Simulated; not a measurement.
## Charge state +2 of Y_i (4-fold void) in YF3 (Pnma)

Wanted: the geometry of Y_i (4-fold void) at charge +2 in YF3 (Pnma), and the states that it brings. We take a cell of 64 host atoms with 1 Y put in.

Program: an electronic-structure code. Level of theory: plane-wave PAW DFT, PBEsol and r2SCAN; relaxation and single points of a defect supercell at fixed charge in a uniform background. Results are calculated unless marked as measured.

Report form: the programs' logs are mostly left out.

## Step 1: The starting structure

The cell holds 65 atoms: 17 Y and 48 F. Cell: a = 9.320 Å, b = 9.320 Å, c = 8.738 Å, α = 90.0°, β = 90.0°, γ = 85.6°. It derives from YF3 (space group Pnma). Nearest the centre at fractional (0.287, 0.217, 0.002): Y65 at 0.00 Å, F9 at 1.80 Å, F43 at 1.81 Å, F53 at 1.81 Å, F19 at 1.82 Å, F63 at 2.27 Å, Y7 at 2.59 Å, Y37 at 2.59 Å. The cell carries charge +2.

The host's dielectric constants go in as inputs: (2.82, 2.74, 2.68) for the electrons alone, (10.04, 9.91, 15.72) with the ions, from a response run on this crystal (DFPT, PBEsol) at that run's own cell.

The cell's shortest repeat is 8.7 Å.

Spin is on, and the cell's moment is fixed at 1 μB.

## Step 2: Relaxation, PBEsol

Each atom starts 0.05 Å or so off its site in a random direction. Forces are taken at one point at (¼, ¼, ¼). The cell holds 2 electrons fewer than the neutral one, with a uniform background that keeps it neutral on the whole. The electron count is odd, so at least one spin is unpaired; this run locks the moment at 1 μB.

qp2_M1.relax/input.yaml reads:

```yaml
crystal:
  lattice:
    - [6.33103595, 6.83936158, 0.0]
    - [-6.33103595, 6.83936158, 0.0]
    - [0.0, 0.0, 8.73806167]
  atoms:
    - { symbol: "Y", position: [0.19045052, 0.55954948, 0.46932742] }
    - { symbol: "Y", position: [0.69045052, 0.05954948, 0.46932742] }
    - { symbol: "Y", position: [0.05954948, 0.19045052, 0.21932742] }
    - { symbol: "Y", position: [0.55954948, 0.69045052, 0.21932742] }
    - { symbol: "Y", position: [0.44045052, 0.30954948, 0.28067258] }
    - { symbol: "Y", position: [0.94045052, 0.80954948, 0.28067258] }
    - { symbol: "Y", position: [0.30954948, 0.94045052, 0.03067258] }
    - { symbol: "Y", position: [0.80954948, 0.44045052, 0.03067258] }
    - { symbol: F, position: [0.30095837, 0.13589913, 0.1890046] }
    - { symbol: F, position: [0.80095837, 0.63589913, 0.1890046] }
    - { symbol: F, position: [0.44904163, 0.11410087, 0.4390046] }
    - { symbol: F, position: [0.94904163, 0.61410087, 0.4390046] }
    - { symbol: F, position: [0.36410087, 0.69904163, 0.0609954] }
    - { symbol: F, position: [0.86410087, 0.19904163, 0.0609954] }
    - { symbol: F, position: [0.38589913, 0.55095837, 0.3109954] }
    - { symbol: F, position: [0.88589913, 0.05095837, 0.3109954] }
    - { symbol: F, position: [0.38655222, 0.86344778, 0.29472565] }
    - { symbol: F, position: [0.88655222, 0.36344778, 0.29472565] }
    - { symbol: F, position: [0.36344778, 0.38655222, 0.04472565] }
    - { symbol: F, position: [0.86344778, 0.88655222, 0.04472565] }
    - { symbol: F, position: [0.13655222, 0.11344778, 0.45527435] }
    - { symbol: F, position: [0.63655222, 0.61344778, 0.45527435] }
    - { symbol: F, position: [0.11344778, 0.63655222, 0.20527435] }
    - { symbol: F, position: [0.61344778, 0.13655222, 0.20527435] }
    - { symbol: F, position: [0.11410087, 0.94904163, 0.1890046] }
    - { symbol: F, position: [0.61410087, 0.44904163, 0.1890046] }
    - { symbol: F, position: [0.13589913, 0.80095837, 0.4390046] }
    - { symbol: F, position: [0.63589913, 0.30095837, 0.4390046] }
    - { symbol: F, position: [0.05095837, 0.38589913, 0.0609954] }
    - { symbol: F, position: [0.55095837, 0.88589913, 0.0609954] }
    - { symbol: F, position: [0.19904163, 0.36410087, 0.3109954] }
    - { symbol: F, position: [0.69904163, 0.86410087, 0.3109954] }
    - { symbol: "Y", position: [0.19045052, 0.55954948, 0.96932742] }
    - { symbol: "Y", position: [0.69045052, 0.05954948, 0.96932742] }
    - { symbol: "Y", position: [0.05954948, 0.19045052, 0.71932742] }
    - { symbol: "Y", position: [0.55954948, 0.69045052, 0.71932742] }
    - { symbol: "Y", position: [0.44045052, 0.30954948, 0.78067258] }
    - { symbol: "Y", position: [0.94045052, 0.80954948, 0.78067258] }
    - { symbol: "Y", position: [0.30954948, 0.94045052, 0.53067258] }
    - { symbol: "Y", position: [0.80954948, 0.44045052, 0.53067258] }
    - { symbol: F, position: [0.30095837, 0.13589913, 0.6890046] }
    - { symbol: F, position: [0.80095837, 0.63589913, 0.6890046] }
    - { symbol: F, position: [0.44904163, 0.11410087, 0.9390046] }
    - { symbol: F, position: [0.94904163, 0.61410087, 0.9390046] }
    - { symbol: F, position: [0.36410087, 0.69904163, 0.5609954] }
    - { symbol: F, position: [0.86410087, 0.19904163, 0.5609954] }
    - { symbol: F, position: [0.38589913, 0.55095837, 0.8109954] }
    - { symbol: F, position: [0.88589913, 0.05095837, 0.8109954] }
    - { symbol: F, position: [0.38655222, 0.86344778, 0.79472565] }
    - { symbol: F, position: [0.88655222, 0.36344778, 0.79472565] }
    - { symbol: F, position: [0.36344778, 0.38655222, 0.54472565] }
    - { symbol: F, position: [0.86344778, 0.88655222, 0.54472565] }
    - { symbol: F, position: [0.13655222, 0.11344778, 0.95527435] }
    - { symbol: F, position: [0.63655222, 0.61344778, 0.95527435] }
    - { symbol: F, position: [0.11344778, 0.63655222, 0.70527435] }
    - { symbol: F, position: [0.61344778, 0.13655222, 0.70527435] }
    - { symbol: F, position: [0.11410087, 0.94904163, 0.6890046] }
    - { symbol: F, position: [0.61410087, 0.44904163, 0.6890046] }
    - { symbol: F, position: [0.13589913, 0.80095837, 0.9390046] }
    - { symbol: F, position: [0.63589913, 0.30095837, 0.9390046] }
    - { symbol: F, position: [0.05095837, 0.38589913, 0.5609954] }
    - { symbol: F, position: [0.55095837, 0.88589913, 0.5609954] }
    - { symbol: F, position: [0.19904163, 0.36410087, 0.8109954] }
    - { symbol: F, position: [0.69904163, 0.86410087, 0.8109954] }
    - { symbol: "Y", position: [0.287349, 0.217469, 0.00173] }
  host:
    repeats: [1, 1, 2]
    atoms:
      - { symbol: "Y", position: [0.19045052, 0.55954948, 0.93865484] }
      - { symbol: "Y", position: [0.69045052, 0.05954948, 0.93865484] }
      # ... 30 more atoms of the perfect host
total_charge: 2
basis:
  ecutwfc: 420
  xc_grid: 2
hamiltonian:
  xc: pbesol
kpoints:
  mp_grid: { grid: [1, 1, 1], shift: [0.25, 0.25, 0.25] }
magnetization:
  spin_polarized: true
  initial_magnetization: 1
  spin_locking: { lock_magnetization: hard }
scf:
  occupations: { method: fixed }
  max_iter: 60
output:
  forces: true
  charged_corrections:
    epsilon: [2.82, 2.74, 2.68]
    static_epsilon: [10.04, 9.91, 15.72]
    defect_position: [0.287349, 0.217469, 0.00173]
relax:
  f_tol: 0.02
  max_steps: 80
  random_displacement: { amplitude: 0.05, seed: 8764 }
checkpoint:
  write: "../qp2_M1.relax.run"
  compress: false
  write_wavefunctions: true
  write_every: 100000
```

On the command line:

```console
dft run input.yaml --threads 4 --pin off --max-ram 7536MiB --backend cpu --events-out ev --progress --plain --runs-dir out
```

Wall time 6.7 min (4 threads of Arm Neoverse N1, shared host); peak memory 2.8 GiB.

Step by step:

```tsv
step	energy less that of the first step (eV)	largest force component (eV/Å)
1	0.0000	9.5990
2	-6.9944	4.3877
3	-9.4966	0.7361
4	-10.0201	0.3576
5	-10.0932	0.2320
6	-10.1270	0.1584
7	-10.1278	0.1727
8	-10.1316	0.0417
9	-10.1327	0.0280
10	-10.1329	0.0052
```

The atoms that moved most (Å, from the sites as typed, ahead of the random displacement, the mean shift of all atoms taken out):

```tsv
atom	dx	dy	dz	length
Y37	0.343	0.235	-0.532	0.676
F19	-0.254	0.183	0.302	0.435
Y65	-0.302	0.080	-0.297	0.431
F63	-0.345	-0.140	-0.105	0.387
F53	0.159	-0.264	-0.171	0.352
Y3	-0.139	-0.065	0.255	0.298
Y7	0.173	-0.134	0.182	0.285
F56	0.276	-0.034	0.012	0.278
```

The largest force component ends at 0.0052 eV/Å, within the tolerance of 0.02 eV/Å. The energy fell by 10.13 eV, counted from the randomly displaced start.

Neighbours of Y65 at the end:

```tsv
atom	distance (Å)
F19	2.100
F53	2.112
F63	2.133
F43	2.165
F9	2.222
F29	2.336
F41	2.430
Y37	3.020
```

## Step 3: Single point

Defect states can disperse in a cell of this size, so the energy is taken again at a 2×2×2 shifted mesh, on the relaxed structure. This run also reports how far each state near the gap is spread, and the spin density at the nuclei.

The sampling is now a 2×2×2 shifted mesh.

qp2_M1.point/input.yaml reads:

```yaml
crystal:
  checkpoint: "../qp2_M1.relax.run"
  host: checkpoint
total_charge: 2
basis:
  ecutwfc: 420
  xc_grid: 2
hamiltonian:
  xc: pbesol
kpoints:
  mp_grid: { grid: [2, 2, 2], shift: [0.5, 0.5, 0.5] }
magnetization:
  spin_polarized: true
  initial_magnetization: 1
  spin_locking: { lock_magnetization: hard }
scf:
  occupations: { method: fermi_dirac, width: 0.01 }
  max_iter: 60
output:
  forces: true
  eigenvalues: true
  charged_corrections:
    epsilon: [2.82, 2.74, 2.68]
    static_epsilon: [10.04, 9.91, 15.72]
    defect_position: [0.287349, 0.217469, 0.00173]
  eigenstates: { localisation: true }
  populations: true
  efg: {}
checkpoint:
  read: "../qp2_M1.relax.run"
  write: "../qp2_M1.point.run"
  compress: false
  write_wavefunctions: false
  write_every: 100000
```

Wall time 4.2 min (4 threads); peak memory 4.8 GiB; 16 min of CPU time.

Under PBEsol at a 2×2×2 shifted mesh the largest force component on this structure is 0.01 eV/Å.

States next to the filling edge at the first k-point, on the run's own zero (eigenstates.tsv). The participation number counts the atoms that a state is spread over, of 65; bands count from 0.

```tsv
spin	band	energy (eV)	occupation	participation	largest share on	share
down	254	5.956	1.00	19.5	F52	0.13
down	255	5.990	1.00	18.9	F31	0.14
down	256	6.006	1.00	25.9	F10	0.07
down	257	6.066	1.00	20.5	F64	0.10
down	258	6.099	1.00	13.6	F52	0.17
down	259	6.118	1.00	14.2	F45	0.16
down	260	12.792	0.00	6.5	Y65	0.29
down	261	13.141	0.00	6.6	Y65	0.35
down	262	13.754	0.00	7.8	Y3	0.31
down	263	13.905	0.00	18.8	Y3	0.12
down	264	14.084	0.00	22.5	Y5	0.13
up	255	5.988	1.00	18.3	F31	0.15
up	256	6.005	1.00	25.6	F10	0.07
up	257	6.065	1.00	20.4	F64	0.10
up	258	6.098	1.00	13.8	F52	0.17
up	259	6.117	1.00	14.5	F45	0.16
up	260	11.676	1.00	5.0	Y65	0.34
up	261	13.038	0.00	6.5	Y65	0.35
up	262	13.332	0.00	5.6	Y3	0.39
up	263	13.780	0.00	15.0	Y37	0.15
up	264	13.994	0.00	9.7	Y37	0.28
up	265	14.064	0.00	15.1	Y3	0.21
```

Under PBEsol at the first k-point of a 2×2×2 shifted mesh, the highest filled state is spin up, spread over 5 of 65 atoms, and the lowest empty one, 1.12 eV above it, is spin down, spread over 7 of 65 atoms.

Löwdin populations of the atoms near the centre, and their excess over far atoms of the same element, which can also hold differences between inequivalent host sites (the log counts sites from 0):

```tsv
atom	distance from the centre (Å)	electrons	excess
Y65	0.43	10.092	0.487
F9	1.82	7.397	-0.009
F43	1.93	7.378	-0.028
F53	2.09	7.389	-0.017
F19	2.15	7.364	-0.042
F29	2.52	7.413	0.007
F63	2.56	7.378	-0.028
F41	2.62	7.415	0.009
```

The largest moments in the atoms' spheres: Y65 0.14, Y37 0.10, Y3 0.03, F53 0.01, F9 0.01, F29 0.01 μB.

Isotropic hyperfine couplings from the contact spin densities (Fermi contact term with core polarisation, no dipolar part), the largest:

```tsv
atom	isotope	distance from the centre (Å)	contact spin density (e/Å³)	A (MHz)
Y65	89Y	0.43	4.00	-130.4
F28	19F	5.25	0.198	123.7
Y37	89Y	3.20	3.75	-122.3
F29	19F	2.52	0.173	108.1
F9	19F	1.82	0.156	97.0
F53	19F	2.09	0.0981	61.1
F47	19F	3.57	0.0876	54.6
F41	19F	2.62	0.0533	33.3
F43	19F	1.93	0.0390	24.3
Y3	89Y	3.15	0.573	-18.7
```

## Step 4: Single point on the relaxed structure, r2SCAN

r2SCAN on the same structure is run to see how far the result rests on the functional, though not on the errors that semilocal functionals share; the sampling changes too, to one point at (¼, ¼, ¼), so differences hold both changes. This run also reports how far each state near the gap is spread, and the spin density at the nuclei.

The sampling is now one point at (¼, ¼, ¼).

qp2_M1.r2scan/input.yaml, as its differences from qp2_M1.point/input.yaml of step 3:

```diff
@@ -5,8 +5,8 @@
 basis:
-  ecutwfc: 420
+  ecutwfc: 500
   xc_grid: 2
 hamiltonian:
-  xc: pbesol
+  xc: r2scan
 kpoints:
-  mp_grid: { grid: [2, 2, 2], shift: [0.5, 0.5, 0.5] }
+  mp_grid: { grid: [1, 1, 1], shift: [0.25, 0.25, 0.25] }
 magnetization:
@@ -29,4 +29,3 @@
 checkpoint:
-  read: "../qp2_M1.relax.run"
-  write: "../qp2_M1.point.run"
+  write: "../qp2_M1.r2scan.run"
   compress: false
```

It took 3.7 min on 4 threads; peak memory 3.4 GiB; 14 min of CPU time.

Under r2SCAN at one point at (¼, ¼, ¼) the largest force component on this structure is 0.21 eV/Å, so it isn't at rest in these settings.

Under r2SCAN at one point at (¼, ¼, ¼), the highest filled state is spin up, spread over 4 of 65 atoms, and the lowest empty one, 1.67 eV above it, is spin down, spread over 6 of 65 atoms.

The largest moments in the atoms' spheres: Y65 0.15, Y37 0.11, Y3 0.02, F53 0.01, F9 0.01, F29 0.01 μB.

Contact couplings A = (2/3) μ0 ge μB gN μN ρs / (2S h), for each element's most abundant magnetic isotope:

```tsv
atom	isotope	distance from the centre (Å)	contact spin density (e/Å³)	A (MHz)
Y65	89Y	0.43	3.96	-129.1
Y37	89Y	3.20	3.83	-124.8
F28	19F	5.25	0.198	123.6
F29	19F	2.52	0.165	103.0
F9	19F	1.82	0.144	89.7
```

## Step 5: Results

* charge: +2
* total moment: 1.00 μB, locked in the input
* energy gained in the first finished relaxation of this state as set up: 10.13 eV, from the start as set up
* largest displacement from the places given at the start (PBEsol): 0.68 Å
* neighbours of Y65 (PBEsol): F 2.10, F 2.11, F 2.13, F 2.16, F 2.22, F 2.34 Å
* highest filled state at the first k-point (PBEsol, 2×2×2 shifted mesh): spin up, spread over 5 of 65 atoms
* lowest empty state at the first k-point (PBEsol, 2×2×2 shifted mesh): 1.12 eV above it, spin down, spread over 7 of 65 atoms
* largest contact hyperfine coupling (PBEsol, 2×2×2 shifted mesh): -130 MHz (89Y, Y65)
* highest filled state at the first k-point (r2SCAN, one point at (¼, ¼, ¼)): spin up, spread over 4 of 65 atoms
* lowest empty state at the first k-point (r2SCAN, one point at (¼, ¼, ¼)): 1.67 eV above it, spin down, spread over 6 of 65 atoms

At charge +2 the cell relaxes by 10.13 eV from its start (a figure that depends in part on that start) in its first finished relaxation; after the last one (PBEsol) atoms stand up to 0.68 Å from the places given at the start; at the first k-point (PBEsol, 2×2×2 shifted mesh) the highest filled state is spread over 5 of 65 atoms and the lowest empty one lies 1.12 eV above it. The energy fell by 10.133 eV from the randomly displaced start; against the sites as typed, Y37 ends farthest off, by 0.68 Å, once the mean shift is taken out. Limits (PBEsol results): the images are only 8.7 Å apart; PBEsol makes the gap too small and tends to spread out bound carriers.

[Logs are printed without paths, hosts, clocks, repeated set-up lines and the standing remarks that a program may print on its own settings, such as how far it seeks lower states.]

[Hosts, paths, dates, database ids (printed as entryN), source tags and the programs' standing remarks are cut or masked in the printed files.]

[A defect's name tells the site on which it was built; relaxed atoms can leave that site.]

[For some hosts the program warned that the k-mesh of the response run may be too coarse for force constants and the static dielectric constant; such warnings are not shown here.]
